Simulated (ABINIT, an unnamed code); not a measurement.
Two runs on BAs (P6_3mc).

```
B As
1.0
     3.39093    0.00000    0.00000
    -1.69547    2.93663    0.00000
     0.00000    0.00000    5.60955
B As
2 2
Cartesian
  0.0000 1.9578 2.1018
  1.6955 0.9789 4.9065
  0.0000 1.9578 0.0018
  1.6955 0.9789 2.8066
```

The cell and positions are those that the Materials Project relaxed with its own functionals (PBE, PBE+U or r2SCAN), kept fixed. This is not the form that BAs usually takes at ambient conditions.

The first (ABINIT, G0W0 on LDA, norm-conserving files, 3×3×2 mesh, 94 bands, screening to 141.5 eV, Godby-Needs plasmon pole) moved the gap on the mesh from 1.38 eV to 1.82 eV.

Q: What gap does the second give (ABINIT, G0W0 on LDA, norm-conserving files, 3×3×2 mesh, 192 bands, screening to 217.7 eV, Godby-Needs plasmon pole)?

1.96 eV, that is +0.14 eV from the first. More bands and a higher cutoff deepen the correlation part, unequally for the two edges.

In the G0W0 run levels were corrected at 2 k points alone, so a gap called «on the mesh» is the least over those, and an edge elsewhere would be missed.

A denser mesh or path gives a starting gap of 1.10 eV: the GW mesh misses a band edge, so its gaps are not the fundamental one.

Measured cost of this study's runs, whether or not they are used above (ABINIT, LDA, BAs, 4 atoms, cutoff 44 Ha), all on 4 MPI ranks of Arm Neoverse V2, shared host:

| run | k-mesh | bands | screening cutoff | frequencies | wall time |
| --- | --- | --- | --- | --- | --- |
| SCF | 6×6×4 | – | – | – | 34 s |
| states at fixed density | 3×3×2 | 210 | – | – | 79 s |
| screening | 3×3×2 | 94 | 5.2 Ha | plasmon pole | 18 s |
| G0W0 self-energy | 3×3×2 | 94 | 5.2 Ha | plasmon pole | 6.9 s |
| screening | 3×3×2 | 192 | 8 Ha | plasmon pole | 47 s |
| G0W0 self-energy | 3×3×2 | 192 | 8 Ha | plasmon pole | 24 s |

Each time is that of one step. Some steps read the files of earlier runs, which need not all be listed here.

[Paths, hosts, dates, memory and timing lines, banners, echoed tables and standing remarks are left out of the program output.]

[Logs are printed without paths, hosts, clocks, repeated set-up lines and the standing remarks that a program may print on its own settings, such as how far it seeks lower states.]

[Runs of the session that timed out or met a known fault of the program may be left out.]

[Hosts, paths, dates, database ids (printed as entryN), source tags and the programs' standing remarks are cut or masked in the printed files.]

[G0W0 gaps are taken among the corrected bands and points alone; a level outside them can change the order at an edge.]

[Where the unnamed code stands beside ABINIT at settings called matched, ABINIT's density can come from a denser mesh and the files from another edition; pairs whose starting gaps differed by over 0.03 eV were left out, so agreement reads better than it is.]
